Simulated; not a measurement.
# Preparing Li2ZnCl4 (Fd-3m) as a host crystal

Aim: the runs on the perfect crystal Li2ZnCl4 (Fd-3m) that a defect calculation needs first.

Program: an electronic-structure code. Level of theory: plane-wave PAW DFT, PBEsol; relaxation of the defect-free supercell from random displacements, a test of the host's stability; PAW set soft_1. Results are calculated unless marked as measured.

## 1. Starting point

The cell holds 56 atoms: 16 Li, 8 Zn and 32 Cl. Its edges and angles: a = 10.232 Å, b = 10.232 Å, c = 10.232 Å, α = 90.0°, β = 90.0°, γ = 90.0°.

## 2. Defect free supercell relaxed from displaced atoms

The input displaces the atoms at random before the relaxation, so that it can leave a symmetric saddle if there is one.

pristine.rattled/input.yaml reads:

```yaml
crystal:
  lattice:
    - [10.2322781082, 0.0, 0.0]
    - [0.0, 10.2322781082, 0.0]
    - [0.0, 0.0, 10.2322781082]
  atoms:
    - { symbol: Li, position: [0.375, 0.375, 0.625] }
    - { symbol: Li, position: [0.375, 0.875, 0.125] }
    - { symbol: Li, position: [0.875, 0.375, 0.125] }
    - { symbol: Li, position: [0.875, 0.875, 0.625] }
    - { symbol: Li, position: [0.375, 0.125, 0.875] }
    - { symbol: Li, position: [0.375, 0.625, 0.375] }
    - { symbol: Li, position: [0.875, 0.125, 0.375] }
    - { symbol: Li, position: [0.875, 0.625, 0.875] }
    - { symbol: Li, position: [0.125, 0.125, 0.625] }
    - { symbol: Li, position: [0.125, 0.625, 0.125] }
    - { symbol: Li, position: [0.625, 0.125, 0.125] }
    - { symbol: Li, position: [0.625, 0.625, 0.625] }
    - { symbol: Li, position: [0.125, 0.375, 0.875] }
    - { symbol: Li, position: [0.125, 0.875, 0.375] }
    - { symbol: Li, position: [0.625, 0.375, 0.375] }
    - { symbol: Li, position: [0.625, 0.875, 0.875] }
    - { symbol: Zn, position: [0.0, 0.0, 0.0] }
    - { symbol: Zn, position: [0.0, 0.5, 0.5] }
    - { symbol: Zn, position: [0.5, 0.0, 0.5] }
    - { symbol: Zn, position: [0.5, 0.5, 0.0] }
    - { symbol: Zn, position: [0.25, 0.25, 0.25] }
    - { symbol: Zn, position: [0.25, 0.75, 0.75] }
    - { symbol: Zn, position: [0.75, 0.25, 0.75] }
    - { symbol: Zn, position: [0.75, 0.75, 0.25] }
    - { symbol: Cl, position: [0.3783720327, 0.1216279673, 0.1216279673] }
    - { symbol: Cl, position: [0.3783720327, 0.6216279673, 0.6216279673] }
    - { symbol: Cl, position: [0.8783720327, 0.1216279673, 0.6216279673] }
    - { symbol: Cl, position: [0.8783720327, 0.6216279673, 0.1216279673] }
    - { symbol: Cl, position: [0.3716279673, 0.3716279673, 0.8716279673] }
    - { symbol: Cl, position: [0.3716279673, 0.8716279673, 0.3716279673] }
    - { symbol: Cl, position: [0.8716279673, 0.3716279673, 0.3716279673] }
    - { symbol: Cl, position: [0.8716279673, 0.8716279673, 0.8716279673] }
    - { symbol: Cl, position: [0.3783720327, 0.3783720327, 0.3783720327] }
    - { symbol: Cl, position: [0.3783720327, 0.8783720327, 0.8783720327] }
    - { symbol: Cl, position: [0.8783720327, 0.3783720327, 0.8783720327] }
    - { symbol: Cl, position: [0.8783720327, 0.8783720327, 0.3783720327] }
    - { symbol: Cl, position: [0.3716279673, 0.1283720327, 0.6283720327] }
    - { symbol: Cl, position: [0.3716279673, 0.6283720327, 0.1283720327] }
    - { symbol: Cl, position: [0.8716279673, 0.1283720327, 0.1283720327] }
    - { symbol: Cl, position: [0.8716279673, 0.6283720327, 0.6283720327] }
    - { symbol: Cl, position: [0.1283720327, 0.3716279673, 0.6283720327] }
    - { symbol: Cl, position: [0.1283720327, 0.8716279673, 0.1283720327] }
    - { symbol: Cl, position: [0.6283720327, 0.3716279673, 0.1283720327] }
    - { symbol: Cl, position: [0.6283720327, 0.8716279673, 0.6283720327] }
    - { symbol: Cl, position: [0.1283720327, 0.1283720327, 0.8716279673] }
    - { symbol: Cl, position: [0.1283720327, 0.6283720327, 0.3716279673] }
    - { symbol: Cl, position: [0.6283720327, 0.1283720327, 0.3716279673] }
    - { symbol: Cl, position: [0.6283720327, 0.6283720327, 0.8716279673] }
    - { symbol: Cl, position: [0.1216279673, 0.3783720327, 0.1216279673] }
    - { symbol: Cl, position: [0.1216279673, 0.8783720327, 0.6216279673] }
    - { symbol: Cl, position: [0.6216279673, 0.3783720327, 0.6216279673] }
    - { symbol: Cl, position: [0.6216279673, 0.8783720327, 0.1216279673] }
    - { symbol: Cl, position: [0.1216279673, 0.1216279673, 0.3783720327] }
    - { symbol: Cl, position: [0.1216279673, 0.6216279673, 0.8783720327] }
    - { symbol: Cl, position: [0.6216279673, 0.1216279673, 0.8783720327] }
    - { symbol: Cl, position: [0.6216279673, 0.6216279673, 0.3783720327] }
basis:
  ecutwfc: 420
  xc_grid: 2
hamiltonian:
  xc: pbesol
  pseudopotentials: { kind: paw, paw: { folder: soft_1 }, xc_functional: pbe }
kpoints:
  mp_grid: { grid: [1, 1, 1] }
scf:
  occupations: { method: fermi_dirac, width: 0.01 }
  max_iter: 80
output:
  forces: true
relax:
  f_tol: 0.01
  max_steps: 120
  random_displacement: { amplitude: 0.08, seed: 1140 }
checkpoint:
  write: "../pristine.rattled.run"
  compress: false
  write_wavefunctions: false
  write_every: 100000
```

Started as:

```bash
$ dft run input.yaml --threads 4 --pin off --max-ram 7536MiB --backend cpu --events-out ev --progress --plain --runs-dir out
```

Numbers of over 12 decimals in the logs are rounded to 6 here.

Log:

```text
[... repeated set-up lines and file paths are left out, and long positions are rounded to six places ...]
Engine: dft, aarch64-unknown-linux-gnu
Pseudopotentials: kind: paw
Pseudopotential: Li, paw, valence charge 3, recommended cutoff 420 eV (normal), soft_1/Li.paw
Pseudopotential: Zn, paw, valence charge 12, recommended cutoff 420 eV (normal), soft_1/Zn.paw
Pseudopotential: Cl, paw, valence charge 7, recommended cutoff 420 eV (normal), soft_1/Cl.paw
Functional definition: PBEsol
  exchange = pbesol_x
  correlation = pbesol_c
Crystal: 56 atoms, lattice volume = 1071.315 Å³
Basis set: ecut = 420 eV, 20863 PW (Γ), exchange–correlation on 144×144×144 points (8 copies of the dense FFT grid, shifted against one another)
Bands: 240, of which v1, the nominal top of the filled ones, is band 184 counted from 1 (183 counted from 0)
Symmetry: 1 space group operations
k-points: 1
Non-local potential: Li, projectors of the file, l = 0: 3, l = 1: 2, l = 2: 1
Non-local potential: Zn, projectors of the file, l = 0: 2, l = 1: 2, l = 2: 3, l = 3: 1
Non-local potential: Cl, projectors of the file, l = 0: 2, l = 1: 2, l = 2: 1
PAW form: soft (Blöchl's): semilocal exchange-correlation on the pseudo side does not see the compensation charge
PAW frozen core: Zn, regenerated for the run's functional, and the local potential with it (the file was generated under x = pbe(κ = 0.804, μ = 0.219515), c = pbe(β = 0.066725))
PAW frozen core: Cl, regenerated for the run's functional, and the local potential with it (the file was generated under x = pbe(κ = 0.804, μ = 0.219515), c = pbe(β = 0.066725))
PAW one-centre angular grid: Li, 110 points (default); XC on 64 Gauss nodes
PAW one-centre angular grid: Zn, 590 points (default); XC on 64 Gauss nodes
PAW one-centre angular grid: Cl, 110 points (default); XC on 64 Gauss nodes
Initial density: superposition of atomic densities (chi_scale 0.1, normalization cell, long waves kept (reshape's long-wave potential 0.15 eV rms))
Initial wavefunctions: pseudopotential atomic-orbital guess
Functional: x = pbesol(κ = 0.804, μ = 0.123457), c = pbesol(β = 0.046)
SCF iter   1: F=—  HF=-63542.822179 eV  |F-HF|=—  |Δ(HF+E_count)|=         —  Δρ=8.41e-2  dr2=4.72e1  ethr=3.10e-3  ⟨swp⟩=7.0  Hψ=1148  notcnv=0  defer=42
preconditioner: auto → Resta (q_TF=auto, 2.283 Å⁻¹)  ε∞=3.3  [insulator: Δε(μ)=3.527 eV  Ē_g=13.666 eV  σ=0.010 eV  W_gap=1.00  n_scr=202 (ndim 8)  ℏωp=20.8 eV  f_vac=0.000  D(μ)=0.00/eV (n_scr^D=0)  ε∞_Penn≈3.3]
SCF iter   2: F=—  HF=-63527.357023 eV  |F-HF|=—  |Δ(HF+E_count)|=    1.55e1  Δρ=1.35e-2  dr2=2.05e0  ethr=3.10e-3  ⟨swp⟩=4.0  Hψ=580  notcnv=0  defer=48
SCF iter   3: F=—  HF=-63525.741953 eV  |F-HF|=—  |Δ(HF+E_count)|=    1.62e0  Δρ=1.11e-2  dr2=1.32e0  ethr=5.56e-4  ⟨swp⟩=2.0  Hψ=336  notcnv=0  defer=48
SCF iter   4: F=—  HF=-63525.638273 eV  |F-HF|=—  |Δ(HF+E_count)|=   1.04e-1  Δρ=5.10e-3  dr2=1.80e-1  ethr=3.58e-4  ⟨swp⟩=3.0  Hψ=428  notcnv=0  defer=48
SCF iter   5: F=—  HF=-63525.739701 eV  |F-HF|=—  |Δ(HF+E_count)|=   1.01e-1  Δρ=1.56e-3  dr2=3.36e-2  ethr=4.89e-5  ⟨swp⟩=3.0  Hψ=428  notcnv=0  defer=48
SCF iter   6: F=—  HF=-63525.735147 eV  |F-HF|=—  |Δ(HF+E_count)|=   4.55e-3  Δρ=1.07e-3  dr2=7.02e-3  ethr=9.14e-6  ⟨swp⟩=3.0  Hψ=337  notcnv=0  defer=48
SCF iter   7: F=—  HF=-63525.734471 eV  |F-HF|=—  |Δ(HF+E_count)|=   6.76e-4  Δρ=4.48e-4  dr2=1.23e-3  ethr=1.91e-6  ⟨swp⟩=2.0  Hψ=336  notcnv=0  defer=48
SCF iter   8: F=—  HF=-63525.735805 eV  |F-HF|=—  |Δ(HF+E_count)|=   1.33e-3  Δρ=2.66e-4  dr2=3.65e-4  ethr=3.33e-7  ⟨swp⟩=2.0  Hψ=336  notcnv=0  defer=48
SCF iter   9: F=—  HF=-63525.735751 eV  |F-HF|=—  |Δ(HF+E_count)|=   5.42e-5  Δρ=2.52e-5  dr2=4.39e-6  ethr=9.91e-8  ⟨swp⟩=2.0  Hψ=251  notcnv=0  defer=48
SCF iter  10: F=-63525.735754 eV  HF=-63525.735755 eV  |F-HF|=1.32e-6  |Δ(HF+E_count)|=   4.17e-6  Δρ=1.35e-5  dr2=1.05e-6  ethr=6.79e-10  ⟨swp⟩=4.0  Hψ=732  notcnv=0
SCF 1 converged in 10 iterations: F = -63525.735754 eV  dr2 = 1.05e-6
  greatest PAW one-centre occupation: 1.000 electrons in one spin orbital (limit 2), on the Li atom at site 3 (counted from 0), in its partial waves of l = 0
relax step   1: F+E_penalty+E_count = -63525.73575399 eV  Δ(F+E_penalty+E_count) = +0.000e0 eV  max|allowed force component| = 8.155e-1 eV/Å  Δτ_max = 0.0000 Å  (10 SCF iters, dr2 threshold 2.50e-6 eV, accepted)
[... the SCF cycles and remarks between the steps are left out from here to the last step ...]
relax step   2: F+E_penalty+E_count = -63526.18823345 eV  Δ(F+E_penalty+E_count) = -4.525e-1 eV  max|allowed force component| = 4.530e-1 eV/Å  Δτ_max = 0.1203 Å  (6 SCF iters, dr2 threshold 4.16e-5 eV, accepted)
relax step   3: F+E_penalty+E_count = -63526.37484804 eV  Δ(F+E_penalty+E_count) = -1.866e-1 eV  max|allowed force component| = 1.196e-2 eV/Å  Δτ_max = 0.0969 Å  (6 SCF iters, dr2 threshold 1.28e-5 eV, accepted)
relax step   4: F+E_penalty+E_count = -63526.37485039 eV  Δ(F+E_penalty+E_count) = -2.357e-6 eV  max|allowed force component| = 1.195e-2 eV/Å  Δτ_max = 0.0000 Å  (4 SCF iters, accepted)
SCF iter   1: F=—  HF=-63526.373739 eV  |F-HF|=—  |Δ(HF+E_count)|=         —  Δρ=7.62e-4  dr2=3.36e-3  ethr=1.86e-5  ⟨swp⟩=3.0  Hψ=467  notcnv=0  defer=48
SCF iter   2: F=—  HF=-63526.373167 eV  |F-HF|=—  |Δ(HF+E_count)|=   5.72e-4  Δρ=3.95e-4  dr2=8.53e-4  ethr=9.13e-7  ⟨swp⟩=2.0  Hψ=392  notcnv=0  defer=48
SCF iter   3: F=—  HF=-63526.373003 eV  |F-HF|=—  |Δ(HF+E_count)|=   1.64e-4  Δρ=3.81e-5  dr2=1.70e-5  ethr=2.32e-7  ⟨swp⟩=3.0  Hψ=322  notcnv=0  defer=48
SCF iter   4: F=—  HF=-63526.375834 eV  |F-HF|=—  |Δ(HF+E_count)|=   2.83e-3  Δρ=3.38e-5  dr2=7.13e-6  ethr=4.62e-9  ⟨swp⟩=2.0  Hψ=376  notcnv=0  defer=48
SCF iter   5: F=—  HF=-63526.375831 eV  |F-HF|=—  |Δ(HF+E_count)|=   3.00e-6  Δρ=1.03e-5  dr2=9.30e-7  ethr=1.94e-9  ⟨swp⟩=2.0  Hψ=328  notcnv=0  defer=48
SCF iter   6: F=—  HF=-63526.375831 eV  |F-HF|=—  |Δ(HF+E_count)|=   1.72e-7  Δρ=3.04e-6  dr2=1.21e-7  ethr=2.53e-10  ⟨swp⟩=2.0  Hψ=328  notcnv=0  defer=48
SCF iter   7: F=-63526.375831 eV  HF=-63526.375831 eV  |F-HF|=1.07e-9  |Δ(HF+E_count)|=   6.79e-8  Δρ=7.29e-7  dr2=6.86e-9  ethr=2.72e-11  ⟨swp⟩=4.0  Hψ=708  notcnv=0
SCF 5 converged in 7 iterations: F = -63526.375831 eV  dr2 = 6.86e-9
relax step   5: F+E_penalty+E_count = -63526.37583124 eV  Δ(F+E_penalty+E_count) = -9.808e-4 eV  max|allowed force component| = 1.065e-3 eV/Å  Δτ_max = 0.0135 Å  (7 SCF iters, accepted)
SCF converged after 7 iterations
Free energy (F): -63526.375831 eV
Harris-Foulkes:  -63526.375831 eV  (|F-HF|=1.07e-9)
Internal energy: -63526.375831 eV  (E = F + TS)
E sigma→0 (E₀):  -63526.375831 eV
Fermi energy:    4.270172 eV
--- Per-component energies (eV) ---
  E_band       = -2111.720084
  E_kinetic    = 6330.199585
  E_local      = -28133.122839  (includes V_loc(G=0)·N_el)
  E_nonlocal   = 7294.279220
  E_hartree    = 10227.694956
  E_xc         = -4169.064881
  E_vxc        = -4309.950810  (∫ρ·V_xc dr)
  E_paw        = -35791.734414  (= ΣΔE_a)
  E_vpaw       = -3748.521545  (= ΣTr[D̂ρ^β])
  E_aug_tail   = 0.005590  (compensation charges beyond the density's cutoff)
  E_ewald      = -19293.521726
  E_core_change = 8.888677  (= ΣΔE_core)
  E_smearing   = -0.000000  (= −TS)
  E_closure    = 0.000000  (closes the sum)
  Σ components = -63526.375831   (vs F -63526.375831, Δ=0.00e0)
--- Forces (eV/Å), atoms counted from 1 ---
  atom   1  Li     0.00053431    -0.00035503     0.00010304
  atom   2  Li    -0.00038799     0.00031412    -0.00019470
  atom   3  Li     0.00098313    -0.00034898     0.00072967
  atom   4  Li     0.00027577    -0.00001741     0.00046562
  atom   5  Li    -0.00024332     0.00041222     0.00060192
  atom   6  Li     0.00029801     0.00106442     0.00031282
  atom   7  Li    -0.00050459    -0.00063382     0.00058063
  atom   8  Li    -0.00028709    -0.00083328    -0.00039613
  atom   9  Li     0.00057931    -0.00002424     0.00042787
  atom  10  Li    -0.00018134     0.00009474     0.00014277
  atom  11  Li     0.00025892    -0.00000965    -0.00023093
  atom  12  Li     0.00049884    -0.00002862    -0.00054623
  atom  13  Li    -0.00013596    -0.00021420    -0.00018794
  atom  14  Li    -0.00010687     0.00010559     0.00003345
  atom  15  Li    -0.00003326     0.00076872    -0.00028196
  atom  16  Li    -0.00102113    -0.00039593    -0.00063495
  atom  17  Zn    -0.00049511    -0.00015475    -0.00017518
  atom  18  Zn     0.00021565    -0.00013534     0.00011650
  atom  19  Zn     0.00014561     0.00049015    -0.00009347
  atom  20  Zn     0.00018079    -0.00018117     0.00058329
  atom  21  Zn    -0.00013427     0.00034992     0.00032246
  atom  22  Zn    -0.00036095    -0.00025352    -0.00017951
  atom  23  Zn     0.00000307    -0.00034028    -0.00021277
  atom  24  Zn     0.00017923     0.00012422    -0.00065127
  atom  25  Cl    -0.00027904     0.00037702     0.00041260
  atom  26  Cl    -0.00021630     0.00015497     0.00019080
  atom  27  Cl    -0.00022732    -0.00026187     0.00016702
  atom  28  Cl    -0.00021429    -0.00002036    -0.00011078
  atom  29  Cl     0.00029242     0.00016025     0.00031777
  atom  30  Cl     0.00035022     0.00037478     0.00019547
  atom  31  Cl     0.00034819    -0.00027655     0.00053969
  atom  32  Cl    -0.00048720    -0.00026268     0.00033773
  atom  33  Cl    -0.00007066     0.00056450    -0.00033681
  atom  34  Cl    -0.00066754    -0.00027705    -0.00049567
  atom  35  Cl    -0.00018275    -0.00077386    -0.00020966
  atom  36  Cl    -0.00029064    -0.00032820    -0.00064353
  atom  37  Cl     0.00025560     0.00003482    -0.00010251
  atom  38  Cl     0.00022287     0.00015536     0.00001838
  atom  39  Cl     0.00025469    -0.00021136     0.00012897
  atom  40  Cl     0.00013853    -0.00012003    -0.00044387
  atom  41  Cl    -0.00005637     0.00001480     0.00007153
  atom  42  Cl    -0.00028355     0.00023039    -0.00012252
  atom  43  Cl     0.00025127    -0.00005229    -0.00005816
  atom  44  Cl    -0.00018715     0.00000132    -0.00062360
  atom  45  Cl    -0.00033950    -0.00033034     0.00043537
  atom  46  Cl     0.00007744     0.00010800     0.00055759
  atom  47  Cl    -0.00020729     0.00051541     0.00009820
  atom  48  Cl    -0.00024678    -0.00025799     0.00009481
  atom  49  Cl     0.00041227     0.00015121     0.00018843
  atom  50  Cl    -0.00004116    -0.00009950     0.00020065
  atom  51  Cl     0.00051938    -0.00011495     0.00008053
  atom  52  Cl    -0.00024324     0.00001896    -0.00002061
  atom  53  Cl     0.00038906     0.00041956    -0.00015724
  atom  54  Cl    -0.00018321     0.00011754    -0.00034226
  atom  55  Cl     0.00011055    -0.00018069    -0.00043911
  atom  56  Cl     0.00053449     0.00035122    -0.00057823
  max |Σ_I F_I| component: 1.97e-5 eV/Å
--- Relaxed structure (5 steps of the walk, 5 accepted, 0 SCFs on fresh bases) ---
  F+E_penalty+E_count = -63526.37583124 eV   max|allowed force component| = 1.065e-3 eV/Å
  atoms:
    - { symbol: Li, position: [0.375705, 0.375455, 0.625869] }
    - { symbol: Li, position: [0.375869, 0.875378, 0.125913] }
    - { symbol: Li, position: [0.875649, 0.375511, 0.125777] }
    - { symbol: Li, position: [0.875773, 0.875471, 0.625819] }
    - { symbol: Li, position: [0.375843, 0.125376, 0.875785] }
    - { symbol: Li, position: [0.375756, 0.625279, 0.375842] }
    - { symbol: Li, position: [0.875866, 0.125517, 0.375798] }
    - { symbol: Li, position: [0.875875, 0.625589, 0.875925] }
    - { symbol: Li, position: [0.125735, 0.125454, 0.625840] }
    - { symbol: Li, position: [0.125811, 0.625410, 0.125870] }
    - { symbol: Li, position: [0.625757, 0.125441, 0.125931] }
    - { symbol: Li, position: [0.625735, 0.625449, 0.625972] }
    - { symbol: Li, position: [0.125813, 0.375464, 0.875895] }
    - { symbol: Li, position: [0.125827, 0.875396, 0.375890] }
    - { symbol: Li, position: [0.625779, 0.375332, 0.375957] }
    - { symbol: Li, position: [0.625972, 0.875517, 0.875988] }
    - { symbol: Zn, position: [0.000877, 0.000491, 0.000908] }
    - { symbol: Zn, position: [0.000740, 0.500458, 0.500870] }
    - { symbol: Zn, position: [0.500784, 0.000378, 0.500894] }
    - { symbol: Zn, position: [0.500790, 0.500441, 0.000824] }
    - { symbol: Zn, position: [0.250783, 0.250387, 0.250820] }
    - { symbol: Zn, position: [0.250845, 0.750485, 0.750903] }
    - { symbol: Zn, position: [0.750810, 0.250493, 0.750898] }
    - { symbol: Zn, position: [0.750787, 0.750406, 0.250988] }
    - { symbol: Cl, position: [0.379134, 0.122061, 0.122509] }
    - { symbol: Cl, position: [0.379117, 0.622099, 0.622546] }
    - { symbol: Cl, position: [0.879120, 0.122167, 0.622525] }
    - { symbol: Cl, position: [0.879134, 0.622142, 0.122577] }
    - { symbol: Cl, position: [0.372454, 0.372093, 0.872517] }
    - { symbol: Cl, position: [0.372472, 0.872032, 0.372553] }
    - { symbol: Cl, position: [0.872419, 0.372143, 0.372500] }
    - { symbol: Cl, position: [0.872548, 0.872172, 0.872523] }
    - { symbol: Cl, position: [0.379113, 0.378680, 0.379218] }
    - { symbol: Cl, position: [0.379216, 0.878766, 0.879243] }
    - { symbol: Cl, position: [0.879136, 0.378867, 0.879200] }
    - { symbol: Cl, position: [0.879151, 0.878791, 0.379245] }
    - { symbol: Cl, position: [0.372438, 0.128746, 0.629187] }
    - { symbol: Cl, position: [0.372455, 0.628733, 0.129209] }
    - { symbol: Cl, position: [0.872459, 0.128807, 0.129177] }
    - { symbol: Cl, position: [0.872449, 0.628796, 0.629233] }
    - { symbol: Cl, position: [0.129089, 0.372117, 0.629193] }
    - { symbol: Cl, position: [0.129167, 0.872104, 0.129217] }
    - { symbol: Cl, position: [0.629074, 0.372111, 0.129227] }
    - { symbol: Cl, position: [0.629138, 0.872118, 0.629279] }
    - { symbol: Cl, position: [0.129168, 0.128802, 0.872515] }
    - { symbol: Cl, position: [0.129116, 0.628741, 0.372517] }
    - { symbol: Cl, position: [0.629144, 0.128707, 0.372558] }
    - { symbol: Cl, position: [0.629165, 0.628809, 0.872578] }
    - { symbol: Cl, position: [0.122423, 0.378740, 0.122536] }
    - { symbol: Cl, position: [0.122485, 0.878774, 0.622549] }
    - { symbol: Cl, position: [0.622411, 0.378776, 0.622575] }
    - { symbol: Cl, position: [0.622508, 0.878759, 0.122597] }
    - { symbol: Cl, position: [0.122452, 0.122068, 0.379186] }
    - { symbol: Cl, position: [0.122509, 0.622128, 0.879233] }
    - { symbol: Cl, position: [0.622494, 0.122149, 0.879250] }
    - { symbol: Cl, position: [0.622435, 0.622068, 0.379277] }
```

Run time: 43 s. Hardware: 4 threads of Arm Neoverse N1, shared host; peak memory 1.1 GiB.

The steps of the relaxation:

| step | energy less that of the first step (eV) | largest force component (eV/Å) |
| --- | --- | --- |
| 1 | 0.0000 | 0.8155 |
| 2 | -0.4525 | 0.4530 |
| 3 | -0.6391 | 0.0120 |
| 4 | -0.6391 | 0.0120 |
| 5 | -0.6401 | 0.0011 |

The relaxation ends 11 meV an atom lower than the displaced start, with a largest force component of 0.0011 eV/Å.

## 3. What came out

```yaml
symmetric_supercell_less_the_displaced_and_relaxed_one: 0.000 eV
```

The energy fell by 0.640 eV from the randomly displaced start; the atoms end within 0.005 Å of the sites as typed, once the mean shift is taken out. The displaced cell ends within 0.01 eV of the symmetric one, so no lower structure shows in this supercell. All at zero temperature.

[Logs are printed without paths, hosts, clocks, repeated set-up lines and the standing remarks that a program may print on its own settings, such as how far it seeks lower states.]

[Hosts, paths, dates, database ids (printed as entryN), source tags and the programs' standing remarks are cut or masked in the printed files.]

[Runs of the host that timed out are not shown.]

[For some hosts the program warned that the k-mesh of the response run may be too coarse for force constants and the static dielectric constant; such warnings are not always shown.]
